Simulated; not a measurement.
# Ca_Ga (+1) in a 72-atom cell of GaN (P6_3mc), part 2 of 2

One charge state (+1) of a substitutional impurity in GaN (P6_3mc), run in a cell of 72 host atoms with 1 Ga taken out and 1 Ca put in.

Plane-wave PAW DFT, r2SCAN; relaxation and single points of a defect supercell at fixed charge in a uniform background.

So far: Set-up; Relaxation, r2SCAN.

### 2. Relaxation, r2SCAN (continued)

Level of this step: plane-wave PAW DFT, r2SCAN; relaxation of all atoms of a defect supercell at fixed charge in a uniform background; PAW set soft_1.

The steps of the relaxation:

```
step  energy less that of the first step (eV)  largest force component (eV/Å)
   1                                   0.0000                          5.9769
   2                                  -3.6879                          2.0689
   3                                  -4.6039                          0.1560
   4                                  -4.5966                          0.2613
   5                                  -4.6142                          0.0398
   6                                  -4.6158                          0.0191
```

Relaxation step 4 was tried and not accepted.

The atoms that moved most (Å, from the sites as typed, ahead of the random displacement, the mean shift of all atoms taken out):

```
atom      dx      dy      dz  length
 N35   0.273  -0.161  -0.095   0.331
 N43  -0.018   0.281  -0.092   0.297
 N11  -0.251  -0.122  -0.095   0.294
 N40   0.007  -0.002   0.181   0.181
Ca34   0.024  -0.014  -0.117   0.121
Ga33   0.067  -0.037  -0.048   0.090
Ga41   0.005   0.058  -0.040   0.071
 N36   0.011  -0.005   0.070   0.071
```

The largest force component ends at 0.0191 eV/Å, within the tolerance of 0.02 eV/Å. The energy fell by 4.62 eV, counted from the randomly displaced start.

Neighbours of Ca34 at the end:

```
atom  distance (Å)
 N35         2.214
 N11         2.218
 N43         2.221
 N40         2.251
 N36         3.044
Ga33         3.150
 Ga9         3.157
Ga41         3.158
Ga26         3.204
Ga58         3.205
 Ga2         3.215
Ga66         3.216
```

### 3. Levels and charges at this geometry

The relaxed structure is kept and the sampling changed to a 2×2×2 shifted mesh. This run also reports how far each state near the gap is spread.

The sampling is now a 2×2×2 shifted mesh.

qp1.point/input.yaml

```yaml
crystal:
  checkpoint: "../qp1.relax_smeared.run"
  host: checkpoint
total_charge: 1
basis:
  ecutwfc: 500
  xc_grid: 2
hamiltonian:
  xc: r2scan
  pseudopotentials: { kind: paw, paw: { folder: soft_1 } }
kpoints:
  mp_grid: { grid: [2, 2, 2], shift: [0.5, 0.5, 0.5] }
scf:
  occupations: { method: fermi_dirac, width: 0.01 }
  max_iter: 60
output:
  forces: true
  eigenvalues: true
  charged_corrections:
    epsilon: [5.83, 5.83, 6.02]
    static_epsilon: [10.1, 10.1, 11.19]
    defect_position: [0.444444, 0.555556, 0.499553]
  eigenstates: { localisation: true }
  populations: true
  band_densities: [{ bands: [v1, v1] }, { bands: [c1, c1] }]
  write_density: true
  write_potential: true
  volumetric_format: npy
checkpoint:
  read: "../qp1.relax_smeared.run"
  write: "../qp1.point.run"
  compress: false
  write_wavefunctions: false
  write_every: 100000
```

Started as:

```
> dft run input.yaml --threads 4 --pin off --max-ram 15073MiB --backend cpu --events-out ev --progress --plain --runs-dir out
```

Numbers of over 12 decimals in the logs are rounded to 6 here.

Output:

```text
[...]
crystal.checkpoint: the structure is that of <dir>, a `relax` run, at its step 6: its result, under r2scan at a charge of 1 e; 72 atoms read, 0 with a starting moment; crystal.structure_sha256 for this input is
[...]
Crystal: 72 atoms, lattice volume = 818.845 Å³
Basis set: ecut = 500 eV, 20899 PW (Γ), exchange–correlation on 144×144×160 points (8 copies of the dense FFT grid, shifted against one another)
Bands: 394, of which v1, the nominal top of the filled ones, is band 322 counted from 1 (321 counted from 0)
Symmetry: 1 space group operations
[...]
k-points: 4 of 8 (time reversal used)
[...]
Stability of the state it starts from, as read at its close in the unpolarized treatment: not read negative (Ritz values of 1 − χ₀K, real part plus size of imaginary part, from 1.1 to 1.2, by its mixing steps under no symmetry)
[...]
SCF iter  19: F=-148388.639911 eV  HF=-148388.639911 eV  |F-HF|=6.05e-8  |Δ(HF+E_count)|=   9.17e-9  Δρ=2.26e-6  dr2=7.05e-8  dr2_τ=8.99e-10  ethr=1.55e-11  ⟨swp⟩=6.0  Hψ=7982  notcnv=0
SCF 1 converged in 19 iterations: F = -148388.639911 eV  dr2 = 7.05e-8
[...]
SCF converged after 19 iterations
Free energy (F): -148388.639911 eV
[...]
Internal energy: -148388.629705 eV  (E = F + TS)
E sigma→0 (E₀):  -148388.634808 eV
Entropy (-TS):   -0.010206 eV (-0.142 meV/atom)
Fermi energy:    9.377045 eV
[...]
--- Forces (eV/Å), atoms counted from 1 ---
  atom   1  Ga     0.04501970     0.06604036     0.04992898
  atom   2  Ga     0.06315360     0.03526858    -0.01962308
  [... 8 atoms left out ...]
  atom  11  N      0.03556518    -0.15161689     0.01310952
  [... 1 atom left out ...]
  atom  13  Ga     0.05809770     0.09639284    -0.00541899
  [... 20 atoms left out ...]
  atom  34  Ca    -0.06075140     0.06140021     0.03735228
  atom  35  N      0.02091916     0.00421953    -0.09217450
  atom  36  N     -0.00961546     0.01252194    -0.04197148
  atom  37  Ga    -0.10666854     0.06427040    -0.00388573
  [... 2 atoms left out ...]
  atom  40  N     -0.03850885     0.00447080     0.03257458
  [... 2 atoms left out ...]
  atom  43  N      0.13543590     0.01603206    -0.02113747
  [... 1 atom left out ...]
  atom  45  Ga    -0.05290864    -0.09559063    -0.02036125
  [... 27 atoms left out ...]
  max |Σ_I F_I| component: 3.31e-3 eV/Å
[...]
F Makov-Payne    = n/a  (the rows are of the electrons' constant alone; dft place-levels tells what screens the charge)
[...]
--- Band table (eV) ---
[...]
[... further k-points left out ...]
--- Löwdin populations: 72 sites ---
  site symbol       q [e]
     0     Ga     12.1361
     1     Ga     12.1732
  [... 8 atoms left out ...]
    10      N      5.8954
  [... 1 atom left out ...]
    12     Ga     12.1681
  [... 20 atoms left out ...]
    33     Ca      8.1713
    34      N      5.8845
    35      N      5.7915
    36     Ga     12.1689
  [... 2 atoms left out ...]
    39      N      5.9580
  [... 2 atoms left out ...]
    42      N      5.8937
  [... 1 atom left out ...]
    44     Ga     12.1676
  [... 27 atoms left out ...]
  spilling = 0.002074 (of n_electrons = 644.000000)
--- Band densities, each state counted as filled ---
  window                                       electrons  max residual (eV)  cut levels
  bands: [v1, v1]                               2.000000             1.8e-9           0
  bands: [c1, c1]                               2.000000             1.3e-7           0
```

Run time: 4 min. Hardware: 4 threads of Arm Neoverse V2, shared host; peak memory 7.2 GiB.

The column dr2 measures how far the density is from self-consistency, as an energy; F and HF (Harris–Foulkes) agree once it is small.

Under r2SCAN at a 2×2×2 shifted mesh the largest force component on this structure is 0.16 eV/Å, so it isn't at rest in these settings.

States next to the filling edge at the first k-point, on the run's own zero (eigenstates.tsv). The participation number counts the atoms that a state is spread over, of 72; bands count from 0.

```
spin  band  energy (eV)  occupation  participation  largest share on  share
both   317        8.903        2.00           41.4               N11   0.05
both   318        8.983        2.00           17.1               N43   0.16
both   319        9.072        2.00           30.7               N11   0.11
both   320        9.135        2.00           42.5               N24   0.04
both   321        9.299        2.00           10.6               N40   0.27
both   322        9.393        0.33           10.2               N35   0.23
both   323       13.403        0.00           68.5               N19   0.02
both   324       14.116        0.00           58.7                N3   0.03
both   325       14.206        0.00           59.0               N36   0.03
both   326       14.422        0.00           63.8              Ca34   0.04
both   327       14.495        0.00           62.8                N4   0.03
```

Valence electrons by atom (Löwdin), nearest atoms first, with the excess over far atoms of the same element, which can also hold differences between inequivalent host sites (the log counts sites from 0):

```
atom  distance from the centre (Å)  electrons  excess
Ca34                          0.12      8.171       -
 N40                          2.13      5.958   0.156
 N11                          2.24      5.895   0.094
 N43                          2.25      5.894   0.092
 N35                          2.27      5.885   0.083
 N36                          3.17      5.792  -0.010
Ga13                          3.20     12.168   0.033
 Ga2                          3.21     12.173   0.039
```

Valence density in the ac plane at fractional y = 0.556, through the centre, with atoms of Ga and N and Ca within 0.45 Å of it. It is the smooth field of the valence electrons, not physical close to the nuclei.

Ten steps, logarithmic in the rise over the least value, from '_' (0 e/Å³) to '@' (33 e/Å³), each cell a mean:
```
..--##%%++::........--##%%++::........--##%%++::......
....::--::............::::..............::--::........
______________....______________....______________....
______________________________________________________
____________________........__________________________
....::::::..........::------............::::::........
..--======::........--==++==::........--======::......
..--==++==::..____..--==++==::..____..--==++==::..____
..::--==--..________..::--::..______..::--==--..______
__..::::....__________......__________..::::::..______
__::++++--..________::--==--..________::==++==..______
..==%%@@**::______..==++**++--______..--%%@@##::..__..
..--##%%++::....__..==++**++--..__....--**%%++::......
....::::........____::====--..____......::::::........
______________________....________________________....
______________________________________________________
______________________________________________________
....::::::............::--::............::::::........
..--======::........--==++==::........--======::......
..--++++==::..____..--==++==::..____..--==++==::..____
..::====--..________::------..______..::--==--..______
__..::::....________..::::..__________..::::::..______
__::==++--..________::==++--..________::==++--..______
..==%%@@**::........==%%@@**::........==%%@@**::..____
```
Columns run along a (9.5 Å), rows up along c (10.4 Å). Atoms in or near the plane, at fractional coordinates: Ga at (0.11, 0.50), N at (0.11, 0.19), Ga at (0.11, 0.00), N at (0.11, 0.69), Ca at (0.45, 0.49), N at (0.45, 0.19), Ga at (0.44, 0.00), N at (0.45, 0.70), Ga at (0.78, 0.50), N at (0.78, 0.19), Ga at (0.78, 0.00), N at (0.78, 0.69).

Electrostatic potential energy in the ac plane at fractional y = 0.556, through the centre, with atoms of Ga and N and Ca within 0.45 Å of it. With pseudopotentials it is smooth inside the atoms' cores, unlike the true potential.

Ten even steps from '_' (-37 eV) to '@' (38 eV), each cell a mean:
```
++**@@@@##++******++**%%@@##++******++**@@@@%%++++****
**++++++++++********++++++++++********++++++++++******
****++++****************++**************++++**********
******************************************************
************++++++************++++++************++++++
++**++++****++++++++++==--++**++++++++**++++****++++++
++==..__::++++++++++==____..++++++++++==..__::++++++++
**==____..++********==..__::++********==____..++******
**++--::==************++==++**********++--::==********
**++++++++************++++++**********++++++++********
++++####**++******++==::::--++******++++**##**++******
++##@@@@%%++++****++::______--++****++**@@@@@@++++****
++**@@@@##++******++::______--++****++++%%@@%%++++****
**++++++++++******++==::..::++********++++++++++******
********************++++++++**************++**********
******************************************************
**************++++**************++++************++++++
++**++++****++++++****++==++**++++++++**++++****++++++
++==..__--++++++++**==..__::++++++++++==..__::++++++++
**--____..++********==____..++********==____..++******
**++--::==**********++==--==**********++--::==********
**++++++++**********++++++++**********++++++++********
++++**##++++******++++####**++******++++**##**++******
++**@@@@%%++++****++**@@@@%%++++****++**@@@@%%++++****
```
Columns run along a (9.5 Å; values clipped at the 3rd and 97th percentile), rows up along c (10.4 Å). Atoms in or near the plane, at fractional coordinates: Ga at (0.11, 0.50), N at (0.11, 0.19), Ga at (0.11, 0.00), N at (0.11, 0.69), Ca at (0.45, 0.49), N at (0.45, 0.19), Ga at (0.44, 0.00), N at (0.45, 0.70), Ga at (0.78, 0.50), N at (0.78, 0.19), Ga at (0.78, 0.00), N at (0.78, 0.69).

From the caveats of place-levels on the r2SCAN run of this state at a 2×2×2 shifted mesh, each cut to its opening words:

- charge +1: it parts from the run at its places by a charge that spreads by about 2.6 Å along one vector (1.4 Å or more is wide), by its potential at epsilon [5.83, 5.83, [...]
- charge +1: the host's ions (past the first shell or, of a walk that freed a part, those that it held) aren't shown at rest: they stand up to 0.092 Å off their sites, 1.71 [...]
- charge +1: its displacements don't fall off away from the defect: farther atoms stand 0.014 Å off the host's places

### 4. Summary of results

| Property | Result |
| --- | --- |
| charge | +1 |
| total moment | none, the run has no spin polarisation |
| energy over the lowest state of this charge, uncorrected | 0.18 eV |
| energy gained in the first finished relaxation of this state as set up | 4.62 eV, from the randomly displaced start |
| largest displacement from the ideal sites | 0.33 Å |
| neighbours of Ca34 | N 2.21, N 2.22, N 2.22, N 2.25, N 3.04, Ga 3.15, Ga 3.16, Ga 3.16, Ga 3.20, Ga 3.20 Å |
| move of Ca34 off its site | 0.12 Å |
| states at the filling edge | filled in part |

At charge +1 the cell relaxes by 4.62 eV from its start (a figure that depends in part on that start) in its first finished relaxation; after the last one (r2SCAN) atoms stand up to 0.33 Å from the ideal sites. place-levels (r2SCAN) holds charge +1 at 2 μB (lowest) and 0 μB (0.12 eV over the lowest), and puts (+1/0) at 0.00 eV (with band filling) above the valence top, with a gap of 2.35 eV. Another run of this charge, with another spin or start, lies 0.18 eV lower under r2SCAN at a 2×2×2 shifted mesh, a margin that sampling or further relaxation can turn. The energy fell by 4.616 eV from the randomly displaced start; against the sites as typed, N35 ends farthest off, by 0.33 Å, once the mean shift is taken out. Under r2SCAN at a 2×2×2 shifted mesh, some levels at the filling edge are filled in part, under a smearing of 0.01 eV. Fixed occupations did not converge here, and a width of 0.01 eV did. Keep in mind: r2SCAN makes the gap too small and tends to spread out bound carriers; force components of up to 0.16 eV/Å remain in a run at the final settings.

[Logs are printed without paths, hosts, clocks, repeated set-up lines and the standing remarks that a program may print on its own settings, such as how far it seeks lower states.]

[Hosts, paths, dates, database ids (printed as entryN), source tags and the programs' standing remarks are cut or masked in the printed files.]

[A defect's name tells the site on which it was built; relaxed atoms can leave that site.]

[For some hosts the program warned that the k-mesh of the response run may be too coarse for force constants and the static dielectric constant; such warnings are not shown here.]
